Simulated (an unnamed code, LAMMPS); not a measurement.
# Which site? a vacancy of Ga in amorphous 29Ga2O3-71GeO2 (mol %) (86 atoms)

At which site of amorphous 29Ga2O3-71GeO2 (mol %) (86 atoms) does a vacancy of Ga cost least, and what about the site decides it?

Program: the unnamed code. Level of theory: Kohn-Sham DFT, PBE, PAW (set soft_1), plane waves. Results are calculated unless marked as measured.

## Step 1: The structure

The cell holds 86 atoms: 14 Ga, 17 Ge and 55 O. Cell: a = 11.142 Å, b = 11.142 Å, c = 11.142 Å, α = 90.0°, β = 90.0°, γ = 90.0°. 86 atoms (14 Fe, 17 Ge, 55 O) placed at random at 3.54 g/cm³, melted at 5000 K for 10 ps at fixed volume with the Morse and Coulomb pair potential with partial charges (Pedone, Malavasi, Menziani, Cormack and Segre, J. Phys. Chem. B 110, 11780 (2006)). Quenched from 5000 K to 300 K at 100 K/ps and fixed volume, held 5 ps, then minimised at fixed cell. Then Fe was replaced by Ga and the cell scaled by 1.006 (the potential has no terms for the new elements, so the cell is a start for a DFT relaxation).

What the set-up can't give: The quench rate of 100 K/ps is many orders above laboratory rates, so the cell is likely richer in defects and strain than a real sample. The network of bonds at the start is that of the classical potential that made the cell, and needn't be the one that DFT or experiment would give. Only the Γ point is sampled, in a cell whose shortest periodic width is 11 Å.

## Step 2: Single point at the start

A single point comes first, to see the forces before anything moves.

File input.yaml:

```yaml
crystal:
  lattice:
    - [11.14215, 0.0, 0.0]
    - [0.0, 11.14215, 0.0]
    - [0.0, 0.0, 11.14215]
  atoms:
    - { symbol: Ga, position: [0.95068, 0.80986, 0.51091] }
    - { symbol: Ga, position: [0.82063, 0.39331, 0.89444] }
    - { symbol: Ga, position: [0.31977, 0.84708, 0.80286] }
    - { symbol: Ga, position: [0.85683, 0.88776, 0.74765] }
    - { symbol: Ga, position: [0.19419, 0.63786, 0.92544] }
    - { symbol: Ga, position: [0.06994, 0.98106, 0.27492] }
    - { symbol: Ga, position: [0.95626, 0.56574, 0.73489] }
    - { symbol: Ga, position: [0.58333, 0.90847, 0.70092] }
    - { symbol: Ga, position: [0.30429, 0.89601, 0.52139] }
    - { symbol: Ga, position: [0.76827, 0.34994, 0.60522] }
    - { symbol: Ga, position: [0.45146, 0.08579, 0.34304] }
    - { symbol: Ga, position: [0.84893, 0.03519, 0.99941] }
    - { symbol: Ga, position: [0.88808, 0.17022, 0.27342] }
    - { symbol: Ga, position: [0.6687, 0.98344, 0.21255] }
    - { symbol: Ge, position: [0.74114, 0.41627, 0.2016] }
    - { symbol: Ge, position: [0.70332, 0.69133, 0.35118] }
    - { symbol: Ge, position: [0.53931, 0.56124, 0.57088] }
    - { symbol: Ge, position: [0.04379, 0.83916, 0.01864] }
    - { symbol: Ge, position: [0.74653, 0.05239, 0.48717] }
    - { symbol: Ge, position: [0.53275, 0.22467, 0.09168] }
    - { symbol: Ge, position: [0.17828, 0.25376, 0.32401] }
    - { symbol: Ge, position: [0.04449, 0.24964, 0.85374] }
    - { symbol: Ge, position: [0.10793, 0.03188, 0.64633] }
    - { symbol: Ge, position: [0.55368, 0.82547, 0.00825] }
    - { symbol: Ge, position: [0.34002, 0.84928, 0.23303] }
    - { symbol: Ge, position: [0.03864, 0.47266, 0.48728] }
    - { symbol: Ge, position: [0.67438, 0.65562, 0.82477] }
    - { symbol: Ge, position: [0.09771, 0.69981, 0.28267] }
    - { symbol: Ge, position: [0.252, 0.62542, 0.62407] }
    - { symbol: Ge, position: [0.66531, 0.15586, 0.81715] }
    - { symbol: Ge, position: [0.25576, 0.36073, 0.04943] }
    - { symbol: O, position: [0.39111, 0.9197, 0.36686] }
    - { symbol: O, position: [0.21183, 0.9477, 0.72467] }
    - { symbol: O, position: [0.22651, 0.95039, 0.20526] }
    - { symbol: O, position: [0.17963, 0.02094, 0.50749] }
    - { symbol: O, position: [0.70788, 0.80198, 0.78406] }
    - { symbol: O, position: [0.05001, 0.83137, 0.35949] }
    - { symbol: O, position: [0.3821, 0.56031, 0.57213] }
    - { symbol: O, position: [0.56924, 0.08048, 0.7253] }
    - { symbol: O, position: [0.12247, 0.53684, 0.61037] }
    - { symbol: O, position: [0.0407, 0.61697, 0.87232] }
    - { symbol: O, position: [0.47332, 0.8683, 0.88016] }
    - { symbol: O, position: [0.18727, 0.81378, 0.95664] }
    - { symbol: O, position: [0.11081, 0.34593, 0.43268] }
    - { symbol: O, position: [0.42952, 0.86619, 0.63597] }
    - { symbol: O, position: [0.60817, 0.68597, 0.96235] }
    - { symbol: O, position: [0.83691, 0.3283, 0.28847] }
    - { symbol: O, position: [0.77597, 0.04572, 0.83189] }
    - { symbol: O, position: [0.05764, 0.58105, 0.3747] }
    - { symbol: O, position: [0.906, 0.45472, 0.56699] }
    - { symbol: O, position: [0.57506, 0.61962, 0.71236] }
    - { symbol: O, position: [0.77916, 0.18959, 0.54786] }
    - { symbol: O, position: [0.79414, 0.41748, 0.05478] }
    - { symbol: O, position: [0.31815, 0.1902, 0.35036] }
    - { symbol: O, position: [0.27684, 0.67487, 0.77087] }
    - { symbol: O, position: [0.62542, 0.43279, 0.56512] }
    - { symbol: O, position: [0.78671, 0.55017, 0.81507] }
    - { symbol: O, position: [0.61212, 0.32564, 0.1807] }
    - { symbol: O, position: [0.67152, 0.92075, 0.04187] }
    - { symbol: O, position: [0.39544, 0.28911, 0.0574] }
    - { symbol: O, position: [0.83392, 0.72449, 0.4247] }
    - { symbol: O, position: [0.19376, 0.33459, 0.19106] }
    - { symbol: O, position: [0.93725, 0.18703, 0.94764] }
    - { symbol: O, position: [0.4487, 0.83066, 0.12549] }
    - { symbol: O, position: [0.72001, 0.55838, 0.26463] }
    - { symbol: O, position: [0.25803, 0.51056, 0.01054] }
    - { symbol: O, position: [0.78799, 0.09882, 0.15617] }
    - { symbol: O, position: [0.92923, 0.72339, 0.66231] }
    - { symbol: O, position: [0.60943, 0.19016, 0.95928] }
    - { symbol: O, position: [0.59453, 0.65446, 0.45891] }
    - { symbol: O, position: [0.21706, 0.75253, 0.54521] }
    - { symbol: O, position: [0.61996, 0.06202, 0.39404] }
    - { symbol: O, position: [0.72785, 0.93831, 0.58867] }
    - { symbol: O, position: [0.96954, 0.37865, 0.8056] }
    - { symbol: O, position: [0.51765, 0.09428, 0.17977] }
    - { symbol: O, position: [0.07595, 0.15682, 0.73251] }
    - { symbol: O, position: [0.86036, 0.02979, 0.3811] }
    - { symbol: O, position: [0.2525, 0.72476, 0.2686] }
    - { symbol: O, position: [0.1656, 0.29291, 0.93971] }
    - { symbol: O, position: [0.94475, 0.88111, 0.90523] }
    - { symbol: O, position: [0.97659, 0.95161, 0.62469] }
    - { symbol: O, position: [0.9906, 0.95757, 0.11282] }
    - { symbol: O, position: [0.0613, 0.1516, 0.28948] }
    - { symbol: O, position: [0.04982, 0.72777, 0.13418] }
    - { symbol: O, position: [0.67083, 0.82429, 0.27618] }
    - { symbol: O, position: [0.731, 0.29302, 0.77811] }
kpoints:
  mp_grid: { grid: [1, 1, 1] }
hamiltonian:
  xc: pbe
  pseudopotentials: { kind: paw, paw: { folder: soft_1 } }
scf:
  occupations: { method: fixed }
output:
  forces: true
```

Started as:

```
> dft run input.yaml --threads 4 --pin off --max-ram 8192MiB --backend cpu --events-out ev --progress --plain --runs-dir out
```

Numbers of over 12 decimals in the logs are rounded to 6 here.

Log:

```text
Engine: dft, aarch64-unknown-linux-gnu
Pseudopotentials: kind: paw
Pseudopotential: Ga, paw, valence charge 13, recommended cutoff 420 eV (normal), soft_1/Ga.paw
Pseudopotential: Ge, paw, valence charge 14, recommended cutoff 420 eV (normal), soft_1/Ge.paw
Pseudopotential: O, paw, valence charge 6, recommended cutoff 420 eV (normal), soft_1/O.paw
[... 5 lines on functional and potentials left out ...]
Crystal: 86 atoms, lattice volume = 1383.270 Å³
Basis set: ecut = 420 eV, 27081 PW (Γ), exchange–correlation on 150×150×150 points (8 copies of the dense FFT grid, shifted against one another)
Bands: 461, of which v1, the nominal top of the filled ones, is band 375 counted from 1 (374 counted from 0)
Symmetry: 1 space group operations
Space group: P1 (ITA 1), of the structure as read, at distance tolerance 1.1e-4 Å
k-points: 1
[... 7 lines on functional and potentials left out ...]
Initial density: superposition of atomic densities (chi_scale 0.1, normalization cell, long waves kept (reshape's long-wave potential 0.50 eV rms))
Initial wavefunctions: pseudopotential atomic-orbital guess
Functional: x = pbe(κ = 0.804, μ = 0.219515), c = pbe(β = 0.066725)
SCF iter   1: F=—  HF=-157202.583047 eV  |F-HF|=—  |Δ(HF+E_count)|=         —  Δρ=9.80e-2  dr2=8.58e1  ethr=3.10e-3  ⟨swp⟩=4.0  Hψ=1464  notcnv=0  defer=83
preconditioner: auto → Resta (q_TF=auto, 2.464 Å⁻¹)  ε∞=2.9  [insulator: Δε(μ)=1.970 eV  Ē_g=20.040 eV  n_scr=364 (ndim 8)  ℏωp=27.3 eV  f_vac=0.208  ε∞_Penn≈2.9]
SCF iter   2: F=—  HF=-157180.276786 eV  |F-HF|=—  |Δ(HF+E_count)|=    2.23e1  Δρ=4.27e-2  dr2=1.26e1  ethr=3.10e-3  ⟨swp⟩=3.0  Hψ=785  notcnv=0  defer=84
SCF iter   3: F=—  HF=-157176.840618 eV  |F-HF|=—  |Δ(HF+E_count)|=    3.44e0  Δρ=1.53e-2  dr2=2.91e0  ethr=1.68e-3  ⟨swp⟩=3.0  Hψ=754  notcnv=0  defer=82
SCF iter   4: F=—  HF=-157176.328638 eV  |F-HF|=—  |Δ(HF+E_count)|=   5.12e-1  Δρ=4.91e-3  dr2=3.04e-1  ethr=3.88e-4  ⟨swp⟩=3.0  Hψ=629  notcnv=0  defer=84
SCF iter   5: F=—  HF=-157176.363153 eV  |F-HF|=—  |Δ(HF+E_count)|=   3.45e-2  Δρ=2.67e-3  dr2=8.88e-2  ethr=4.05e-5  ⟨swp⟩=2.0  Hψ=747  notcnv=0  defer=84
SCF iter   6: F=—  HF=-157176.399125 eV  |F-HF|=—  |Δ(HF+E_count)|=   3.60e-2  Δρ=1.41e-3  dr2=2.61e-2  ethr=1.18e-5  ⟨swp⟩=2.0  Hψ=736  notcnv=0  defer=84
SCF iter   7: F=—  HF=-157176.398396 eV  |F-HF|=—  |Δ(HF+E_count)|=   7.29e-4  Δρ=2.71e-4  dr2=2.16e-3  ethr=3.48e-6  ⟨swp⟩=2.0  Hψ=756  notcnv=0  defer=84
SCF iter   8: F=—  HF=-157176.399425 eV  |F-HF|=—  |Δ(HF+E_count)|=   1.03e-3  Δρ=2.07e-4  dr2=6.84e-4  ethr=2.88e-7  ⟨swp⟩=2.0  Hψ=877  notcnv=0  defer=84
SCF iter   9: F=—  HF=-157176.399372 eV  |F-HF|=—  |Δ(HF+E_count)|=   5.33e-5  Δρ=6.49e-5  dr2=7.35e-5  ethr=9.12e-8  ⟨swp⟩=2.0  Hψ=740  notcnv=0  defer=82
SCF iter  10: F=—  HF=-157176.397753 eV  |F-HF|=—  |Δ(HF+E_count)|=   1.62e-3  Δρ=3.23e-5  dr2=1.54e-5  ethr=9.80e-9  ⟨swp⟩=2.0  Hψ=672  notcnv=0  defer=82
SCF iter  11: F=—  HF=-157176.397743 eV  |F-HF|=—  |Δ(HF+E_count)|=   1.04e-5  Δρ=1.42e-5  dr2=3.08e-6  ethr=2.05e-9  ⟨swp⟩=2.0  Hψ=740  notcnv=0  defer=82
SCF iter  12: F=—  HF=-157176.397741 eV  |F-HF|=—  |Δ(HF+E_count)|=   2.01e-6  Δρ=7.04e-6  dr2=7.55e-7  ethr=4.11e-10  ⟨swp⟩=2.0  Hψ=636  notcnv=0  defer=82
SCF iter  13: F=—  HF=-157176.397740 eV  |F-HF|=—  |Δ(HF+E_count)|=   6.11e-7  Δρ=3.92e-6  dr2=2.21e-7  ethr=1.01e-10  ⟨swp⟩=2.0  Hψ=643  notcnv=0  defer=82
SCF iter  14: F=-157176.397740 eV  HF=-157176.397740 eV  |F-HF|=4.38e-8  |Δ(HF+E_count)|=   1.61e-7  Δρ=1.48e-6  dr2=3.28e-8  ethr=1.33e-11  ⟨swp⟩=4.0  Hψ=1372  notcnv=0
SCF 1 converged in 14 iterations: F = -157176.397740 eV  dr2 = 3.28e-8
  greatest PAW one-centre occupation: 0.999 electrons in one spin orbital (limit 2), on the Ge atom at site 17 (counted from 0), in its partial waves of l = 2
SCF converged after 14 iterations
Free energy (F): -157176.397740 eV
Harris-Foulkes:  -157176.397740 eV  (|F-HF|=4.38e-8)
Internal energy: -157176.397740 eV  (E = F + TS)
E sigma→0 (E₀):  -157176.397740 eV
Fermi energy:    3.473580 eV
--- Per-component energies (eV) ---
  E_band       = -6664.628934
  E_kinetic    = 12349.068723
  E_local      = -114098.249023  (includes V_loc(G=0)·N_el)
  E_nonlocal   = 5521.509152
  E_hartree    = 54947.665523
  E_xc         = -5938.694624
  E_vxc        = -6789.531510  (∫ρ·V_xc dr)
  E_paw        = -71358.408467  (= ΣΔE_a)
  E_vpaw       = -13542.788397  (= ΣTr[D̂ρ^β])
  E_aug_tail   = 0.040110  (compensation charges beyond the density's cutoff)
  E_ewald      = -38599.329133
  E_smearing   = -0.000000  (= −TS)
  E_closure    = 0.000000  (closes the sum)
  Σ components = -157176.397740   (vs F -157176.397740, Δ=0.00e0)
--- Forces (eV/Å), atoms counted from 1 ---
  atom   1  Ga    -0.80435000    -1.02677105     0.05461489
  atom   2  Ga    -0.07918845    -0.29345106     1.01730956
  atom   3  Ga    -0.03117426     0.38218987    -0.85282354
  atom   4  Ga     0.40576456    -0.42249004     0.00665983
  atom   5  Ga    -1.04125388    -0.80597844    -0.56883304
  atom   6  Ga     1.45145005    -1.10080912    -1.38850983
  atom   7  Ga     0.84404207     1.34512679     0.84436350
  atom   8  Ga    -0.28356866     1.00116558    -0.29587549
  atom   9  Ga    -0.26501872    -0.17964138     0.88760843
  atom  10  Ga    -1.42770272    -1.00953019    -0.71967980
  atom  11  Ga    -0.13188381     0.17899368    -0.46223004
  atom  12  Ga     0.99687369     0.60172185    -0.60583549
  atom  13  Ga    -1.24259341     0.48218005     0.48620314
  atom  14  Ga     0.31101450    -0.75526035    -0.12451282
[...]
atom  85  O     -0.66742389     0.98779010    -0.83693067
  atom  86  O      0.88027847     2.22309309    -0.68085606
  max |Σ_I F_I| component: 4.03e-5 eV/Å
```

Run time: 25 s. Hardware: 4 threads of Arm Neoverse V2, shared host; peak memory 1.9 GiB; 96 s of CPU time.

The r.m.s. force at the start is 0.97 eV/Å.

## Step 3: Relaxation

The atoms are relaxed in the fixed cell, aiming at the force tolerance of the input.

File input.yaml:

```yaml
crystal:
  lattice:
    - [11.14215, 0.0, 0.0]
    - [0.0, 11.14215, 0.0]
    - [0.0, 0.0, 11.14215]
  atoms:
    [... the 86 atom lines of step 2 ...]
kpoints:
  mp_grid: { grid: [1, 1, 1] }
hamiltonian:
  xc: pbe
  pseudopotentials: { kind: paw, paw: { folder: soft_1 } }
scf:
  occupations: { method: fixed }
output:
  forces: true
relax:
  f_tol: 0.05
  max_steps: 120
```

Log:

```text
[...]
Crystal: 86 atoms, lattice volume = 1383.270 Å³
Basis set: ecut = 420 eV, 27081 PW (Γ), exchange–correlation on 150×150×150 points (8 copies of the dense FFT grid, shifted against one another)
Bands: 461, of which v1, the nominal top of the filled ones, is band 375 counted from 1 (374 counted from 0)
Symmetry: 1 space group operations
[...]
k-points: 1
[...]
SCF iter   1: F=—  HF=-157202.583047 eV  |F-HF|=—  |Δ(HF+E_count)|=         —  Δρ=9.80e-2  dr2=8.58e1  ethr=3.10e-3  ⟨swp⟩=4.0  Hψ=1464  notcnv=0  defer=83
[...]
SCF iter  10: F=-157176.397730 eV  HF=-157176.397753 eV  |F-HF|=2.31e-5  |Δ(HF+E_count)|=   3.47e-5  Δρ=3.21e-5  dr2=1.53e-5  ethr=8.33e-9  ⟨swp⟩=4.0  Hψ=1372  notcnv=0
SCF 1 converged in 10 iterations: F = -157176.397730 eV  dr2 = 1.53e-5
[...]
relax step   1: F+E_penalty+E_count = -157176.39773016 eV  Δ(F+E_penalty+E_count) = +0.000e0 eV  max|allowed force component| = 2.759e0 eV/Å  Δτ_max = 0.0000 Å  (10 SCF iters, dr2 threshold 6.25e-5 eV, accepted)
[...]
relax step   2: F+E_penalty+E_count = -157180.66045822 eV  Δ(F+E_penalty+E_count) = -4.263e0 eV  max|allowed force component| = 1.267e0 eV/Å  Δτ_max = 0.1507 Å  (8 SCF iters, dr2 threshold 1.00e-4 eV, accepted)
[...]
relax step   3: F+E_penalty+E_count = -157182.65470626 eV  Δ(F+E_penalty+E_count) = -1.994e0 eV  max|allowed force component| = 6.135e-1 eV/Å  Δτ_max = 0.1856 Å  (8 SCF iters, dr2 threshold 1.00e-4 eV, accepted)
relax step   4: F+E_penalty+E_count = -157183.21641217 eV  Δ(F+E_penalty+E_count) = -5.617e-1 eV  max|allowed force component| = 5.712e-1 eV/Å  Δτ_max = 0.2000 Å  (7 SCF iters, dr2 threshold 7.94e-5 eV, accepted)
relax step   5: F+E_penalty+E_count = -157183.66098558 eV  Δ(F+E_penalty+E_count) = -4.446e-1 eV  max|allowed force component| = 3.391e-1 eV/Å  Δτ_max = 0.2000 Å  (7 SCF iters, dr2 threshold 7.65e-5 eV, accepted)
relax step   6: F+E_penalty+E_count = -157183.85246068 eV  Δ(F+E_penalty+E_count) = -1.915e-1 eV  max|allowed force component| = 1.761e-1 eV/Å  Δτ_max = 0.2000 Å  (7 SCF iters, dr2 threshold 4.05e-5 eV, accepted)
relax step   7: F+E_penalty+E_count = -157183.90860097 eV  Δ(F+E_penalty+E_count) = -5.614e-2 eV  max|allowed force component| = 1.237e-1 eV/Å  Δτ_max = 0.2000 Å  (8 SCF iters, dr2 threshold 8.36e-6 eV, accepted)
relax step   8: F+E_penalty+E_count = -157183.93298873 eV  Δ(F+E_penalty+E_count) = -2.439e-2 eV  max|allowed force component| = 1.613e-1 eV/Å  Δτ_max = 0.2000 Å  (9 SCF iters, dr2 threshold 4.13e-6 eV, accepted)
relax step   9: F+E_penalty+E_count = -157183.92030524 eV  Δ(F+E_penalty+E_count) = +1.268e-2 eV  max|allowed force component| = 3.410e-1 eV/Å  Δτ_max = 0.0690 Å  (6 SCF iters, dr2 threshold 1.28e-5 eV, rejected (line search))
relax step  10: F+E_penalty+E_count = -157183.95032315 eV  Δ(F+E_penalty+E_count) = -1.733e-2 eV  max|allowed force component| = 7.506e-2 eV/Å  Δτ_max = 0.0343 Å  (9 SCF iters, accepted)
relax step  11: F+E_penalty+E_count = -157183.97077847 eV  Δ(F+E_penalty+E_count) = -2.046e-2 eV  max|allowed force component| = 7.232e-2 eV/Å  Δτ_max = 0.1000 Å  (9 SCF iters, accepted)
relax step  12: F+E_penalty+E_count = -157183.99707097 eV  Δ(F+E_penalty+E_count) = -2.629e-2 eV  max|allowed force component| = 1.004e-1 eV/Å  Δτ_max = 0.1449 Å  (10 SCF iters, accepted)
relax step  13: F+E_penalty+E_count = -157183.98519835 eV  Δ(F+E_penalty+E_count) = +1.187e-2 eV  max|allowed force component| = 3.366e-1 eV/Å  Δτ_max = 0.2000 Å  (8 SCF iters, dr2 threshold 9.35e-6 eV, rejected (line search))
relax step  14: F+E_penalty+E_count = -157184.02655188 eV  Δ(F+E_penalty+E_count) = -2.948e-2 eV  max|allowed force component| = 6.945e-2 eV/Å  Δτ_max = 0.1000 Å  (9 SCF iters, accepted)
relax step  15: F+E_penalty+E_count = -157184.04075184 eV  Δ(F+E_penalty+E_count) = -1.420e-2 eV  max|allowed force component| = 5.570e-2 eV/Å  Δτ_max = 0.0966 Å  (9 SCF iters, accepted)
relax step  16: F+E_penalty+E_count = -157184.02422404 eV  Δ(F+E_penalty+E_count) = +1.653e-2 eV  max|allowed force component| = 1.504e-1 eV/Å  Δτ_max = 0.1500 Å  (10 SCF iters, rejected (line search))
[...]
relax step  17: F+E_penalty+E_count = -157184.05050408 eV  Δ(F+E_penalty+E_count) = -9.752e-3 eV  max|allowed force component| = 4.987e-2 eV/Å  Δτ_max = 0.0725 Å  (9 SCF iters, accepted)
SCF converged after 9 iterations
Free energy (F): -157184.050504 eV
[...]
Internal energy: -157184.050504 eV  (E = F + TS)
E sigma→0 (E₀):  -157184.050504 eV
Fermi energy:    3.028946 eV
[...]
--- Forces (eV/Å), atoms counted from 1 ---
  atom   1  Ga     0.00177654    -0.00515548     0.00185616
  atom   2  Ga     0.02535279    -0.00415626     0.00373033
  atom   3  Ga     0.03197509    -0.00751089     0.01630105
  atom   4  Ga    -0.01710459    -0.00996915    -0.00207569
  atom   5  Ga     0.00972389    -0.01692981     0.00136784
  atom   6  Ga     0.03737046    -0.01382975    -0.00597693
  atom   7  Ga     0.00365555     0.00672293     0.00981825
  atom   8  Ga     0.03207456     0.00058743    -0.00116025
  atom   9  Ga    -0.00098572    -0.00641714    -0.01062356
  atom  10  Ga     0.00269279    -0.00238245     0.01510044
  atom  11  Ga    -0.01566394     0.00534321    -0.00970862
  atom  12  Ga     0.01644245     0.03435348    -0.02177494
  atom  13  Ga    -0.01043366     0.00237555     0.00853322
  atom  14  Ga     0.00446977    -0.02062925     0.03095459
[...]
atom  85  O      0.01452416     0.00758322     0.00504729
  atom  86  O     -0.00550670    -0.01458598    -0.01900201
  max |Σ_I F_I| component: 2.15e-4 eV/Å
--- Relaxed structure (17 steps of the walk, 14 accepted, 0 SCFs on fresh bases) ---
  F+E_penalty+E_count = -157184.05050408 eV   max|allowed force component| = 4.987e-2 eV/Å
  atoms:
    - { symbol: Ga, position: [0.936351, 0.831064, 0.511147] }
    - { symbol: Ga, position: [0.818915, 0.409035, 0.898385] }
    - { symbol: Ga, position: [0.322495, 0.845881, 0.793450] }
    - { symbol: Ga, position: [0.870957, 0.875981, 0.762875] }
[...]
- { symbol: O, position: [0.740534, 0.302333, 0.778243] }
```

It took 4.6 min on 4 threads; peak memory 1.9 GiB.

The relaxation converged after 17 steps, 7.65 eV below its start, with a largest force component of 0.050 eV/Å.

[end of part 1 of 3]

[Logs are printed without paths, hosts, clocks, repeated set-up lines and the standing remarks that a program may print on its own settings, such as how far it seeks lower states.]

[Hosts, paths, dates, database ids (printed as entryN), source tags and the programs' standing remarks are cut or masked in the printed files.]
